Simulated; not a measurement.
# Bands, cutoff and cost in G0W0 for LaRhO3 (Pnma), part 2 of 2

How do accuracy and time trade against each other in G0W0 on LaRhO3 (Pnma)?

G0W0 on LDA, plane waves, PAW. Known limits of the many-body steps: not at the basis limit; f levels unsure; no spin polarisation; d states lean on the start; no spin-orbit coupling; coarse k mesh.

So far. Step 4 (935 empty bands, screening to 140 eV): Against the run with 2×2×2 mesh, 434 empty bands, screening to 84 eV, the gap moves by +0.02 eV.

## (5) Changing the frequency model: 2×2×2 mesh, 434 empty bands, screening to 84 eV, plasmon pole

A plasmon pole stands in for the full frequency dependence of the screening; this run shows what that costs in accuracy. Bands and cutoff differ from the step before, so it is read against an earlier run that matches them.

input.yaml reads:

```yaml
crystal:
  lattice:
    - [5.7005, 0.0, 0.0]
    - [0.0, 7.8968, 0.0]
    - [0.0, 0.0, 5.5242]
  atoms:
    - { symbol: La, position: [0.44296, 0.25, 0.51397] }
    - { symbol: La, position: [0.05704, 0.75, 0.01397] }
    - { symbol: La, position: [0.94296, 0.25, 0.98603] }
    - { symbol: La, position: [0.55704, 0.75, 0.48603] }
    - { symbol: Rh, position: [0.0, 0.0, 0.5] }
    - { symbol: Rh, position: [0.5, 0.0, 0.0] }
    - { symbol: Rh, position: [0.5, 0.5, 0.0] }
    - { symbol: Rh, position: [0.0, 0.5, 0.5] }
    - { symbol: O, position: [0.2022, 0.0475, 0.803] }
    - { symbol: O, position: [0.2978, 0.9525, 0.303] }
    - { symbol: O, position: [0.7022, 0.4525, 0.697] }
    - { symbol: O, position: [0.7978, 0.5475, 0.197] }
    - { symbol: O, position: [0.7978, 0.9525, 0.197] }
    - { symbol: O, position: [0.7022, 0.0475, 0.697] }
    - { symbol: O, position: [0.2978, 0.5475, 0.303] }
    - { symbol: O, position: [0.2022, 0.4525, 0.803] }
    - { symbol: O, position: [0.0204, 0.25, 0.4082] }
    - { symbol: O, position: [0.4796, 0.75, 0.9082] }
    - { symbol: O, position: [0.5204, 0.25, 0.0918] }
    - { symbol: O, position: [0.9796, 0.75, 0.5918] }
kpoints:
  mp_grid: { grid: [2, 2, 2] }
hamiltonian:
  xc: lda
scf:
  occupations: { method: fixed }
gw:
  n_empty_bands: 434
  ecut_chi: 84
  qp_bands: [v4, c4]
  qp_kpoints: band_edges
  screening: { model: godby_needs }
```

On the command line:

```bash
$ dft run input.yaml --threads 24 --pin off --max-ram 82944MiB --backend cuda --events-out ev --progress --plain --runs-dir out --devices 1 --max-vram 78GiB
```

Numbers of over 12 decimals in the logs are rounded to 6 here.

What it wrote:

```text
GPUs: using 1 of 1 available (devices: 1).
[...]
Crystal: 20 atoms, lattice volume = 248.676 Å³
Basis set: ecut = 420 eV, 4875 PW (Γ)
Bands: 112, of which v1, the nominal top of the filled ones, is band 92 counted from 1 (91 counted from 0)
Symmetry: 8 space group operations
[...]
k-points: 8
[...]
1    94     14.4903   -21.7691    -3.3383   -26.4332  0.7841    15.8216    15.8162  root
     1    95     15.5481   -20.6841    -4.3018   -26.4554  0.7820    17.0254    17.0177  root
[...]
7    93     14.5005   -21.3898    -3.6194   -26.3579  0.7837    15.8551    15.8491  root
     7    94     14.5005   -21.3898    -3.6194   -26.3579  0.7837    15.8551    15.8491  root
     7    95     14.5005   -21.3898    -3.6194   -26.3579  0.7837    15.8551    15.8491  root
     7    96     14.5005   -21.3898    -3.6194   -26.3579  0.7837    15.8551    15.8491  root
[key lines of the parts left out:]
SCF converged after 9 iterations
```

Wall time 6.4 s (1 × NVIDIA GB200 (shared by 2 runs) with 24 threads of Arm Neoverse V2, shared host); peak memory 2 GiB; 39 s of CPU time.

Numbers from this step:

```
bands summed                                 : 526
plasmon-pole fit frequency                   : 31.94 eV
RPA ε∞ on this mesh (eigenvalues)            : 7.591, 8.105, 8.641
plane waves in the screening matrix          : 431
G0W0 gap on the mesh                         : 1.195 eV
k of the valence top                         : 0, 0, 0
k of the conduction bottom                   : 0, 0, 0
starting gap on the mesh                     : 0.5396 eV
least direct G0W0 gap on the computed points : 1.195 eV
```

Against the run with 2×2×2 mesh, 434 empty bands, screening to 84 eV, the gap moves by +0.10 eV.

## (6) Changing the files: 2×2×2 mesh, 434 empty bands, screening to 84 eV, hard PAW files

Other atomic data (hard PAW) test the pseudisation: the cutoff goes from 420 to 930 eV, with the same valence electrons.

input.yaml: that of step 5 with these lines changed.

```diff
@@ -30,2 +30,3 @@
   xc: lda
+  pseudopotentials: { kind: paw, source: dft }
 scf:
@@ -37,2 +38,2 @@
   qp_kpoints: band_edges
-  screening: { model: godby_needs }
+  screening: { model: contour_deformation }
```

What it wrote:

```text
GPUs: using 1 of 1 available (devices: 1).
[...]
Crystal: 20 atoms, lattice volume = 248.676 Å³
Basis set: ecut = 930 eV, 15997 PW (Γ)
Bands: 112, of which v1, the nominal top of the filled ones, is band 92 counted from 1 (91 counted from 0)
Symmetry: 8 space group operations
[...]
k-points: 8
[...]
1    94     14.4894   -21.7805    -3.5967   -26.4363  0.6920    15.6240    15.5484  root
     1    95     15.5468   -20.6921    -4.5902   -26.4575  0.6501    16.6821    16.7220  root
[...]
7    93     14.4994   -21.4002    -3.8615   -26.3610  0.6869    15.6531    15.5986  root
     7    94     14.4994   -21.4002    -3.8615   -26.3610  0.6869    15.6531    15.5986  root
     7    95     14.4994   -21.4002    -3.8615   -26.3610  0.6869    15.6531    15.5986  root
     7    96     14.4994   -21.4002    -3.8615   -26.3610  0.6869    15.6531    15.5986  root
[key lines of the parts left out:]
SCF converged after 14 iterations
```

Run time: 10 s. Hardware: 1 × NVIDIA GB200 (shared by 2 runs) with 24 threads; peak memory 3.4 GiB.

Numbers from this step:

```yaml
bands_summed: 526
rpa_eps_infinity_on_this_mesh_eigenvalues: 7.596, 8.113, 8.654
plane_waves_in_the_screening_matrix: 431
g0w0_gap_on_the_mesh: 1.095 eV
k_of_the_valence_top: 0, 0, 0
k_of_the_conduction_bottom: 0, 0, 0
starting_gap_on_the_mesh: 0.5383 eV
least_direct_g0w0_gap_on_the_computed_points: 1.095 eV
```

Against the run with 2×2×2 mesh, 434 empty bands, screening to 84 eV, the gap moves by −0.002 eV.

## (7) The runs together

Times are wall times on 1 × NVIDIA GB200 (shared by 2 runs) with 24 threads of Arm Neoverse V2, shared host, good to a factor of about two.

```csv
mesh,files,frequency,bands summed,cutoff (eV),start (eV),G0W0 (eV),time,host memory (GiB)
2×2×2,default PAW,contour deformation,245,42,0.540,1.154,4.4 s,1.5
2×2×2,default PAW,contour deformation,526,84,0.540,1.097,7.1 s,2.0
2×2×2,default PAW,contour deformation,1027,140,0.540,1.117,15 s,3.2
2×2×2,default PAW,plasmon pole,526,84,0.540,1.195,6.4 s,2.0
2×2×2,hard PAW,contour deformation,526,84,0.538,1.095,10 s,3.4
```

How the two edges are built up, in eV (the quasiparticle level is the starting level plus Σx plus Σc less Vxc):

```csv
run,edge,start,Σx,Σc,Vxc,Z,QP
245 bands,valence top,13.72,-30.17,4.95,-25.92,0.69,14.41
245 bands,conduction bottom,14.26,-23.55,-1.66,-26.52,0.70,15.57
526 bands,valence top,13.72,-30.17,4.65,-25.92,0.69,14.11
526 bands,conduction bottom,14.26,-23.55,-2.02,-26.52,0.69,15.21
1027 bands,valence top,13.72,-30.17,4.39,-25.92,0.68,13.85
1027 bands,conduction bottom,14.26,-23.55,-2.26,-26.52,0.68,14.97
```

## (8) Summary of results

* 245 bands, 42 eV: 1.154 eV
* 526 bands, 84 eV: 1.097 eV
* 1027 bands, 140 eV: 1.117 eV
* mesh and start: 2×2×2, LDA

In words: From 245 to 1027 bands the gap moves by −0.04 eV while the time grows 3.5-fold. Σc changes by −0.56 eV at the valence top and −0.60 eV at the conduction bottom, so the levels themselves move more than the gap between them. The gap turns back along the series, so no limit is drawn from it. The plasmon-pole model gives +0.10 eV against contour deformation, 18 % of the correction, and saved no time in this program. Hard PAW files move the gap by −0.002 eV at equal bands and cutoff, −0.001 eV of it in the start. The 2×2×2 mesh is coarse for this cell (its supercell is 11 Å along the shortest edge). The RPA ε∞ on it, from the LDA start, is 7.47, 7.99 and 8.52; such meshes misread the long-range screening, most where the gap is narrow. Empty 4f levels lie among the conduction bands. Their place in the start is unsure; it enters the screening, and the edge itself where they lie low. The runs have no spin polarisation. For a closed low-spin shell that is the natural state; where a d or f shell is open it is a constraint, and the gap is then not the crystal's own. With d states at the gap, one-shot GW leans hard on its start. The many-body steps are scalar-relativistic: spin-orbit coupling is not in them.

[Paths, hosts, dates, memory and timing lines, banners, echoed tables and standing remarks are left out of the program output.]

[Logs are printed without paths, hosts, clocks, repeated set-up lines and the standing remarks that a program may print on its own settings, such as how far it seeks lower states.]

[Runs of the session that timed out or met a known fault of the program may be left out.]

[Cells called generated may have been cut or substituted from an entry of the Crystallography Open Database or the Materials Project.]

[Hosts, paths, dates, database ids (printed as entryN), source tags and the programs' standing remarks are cut or masked in the printed files.]
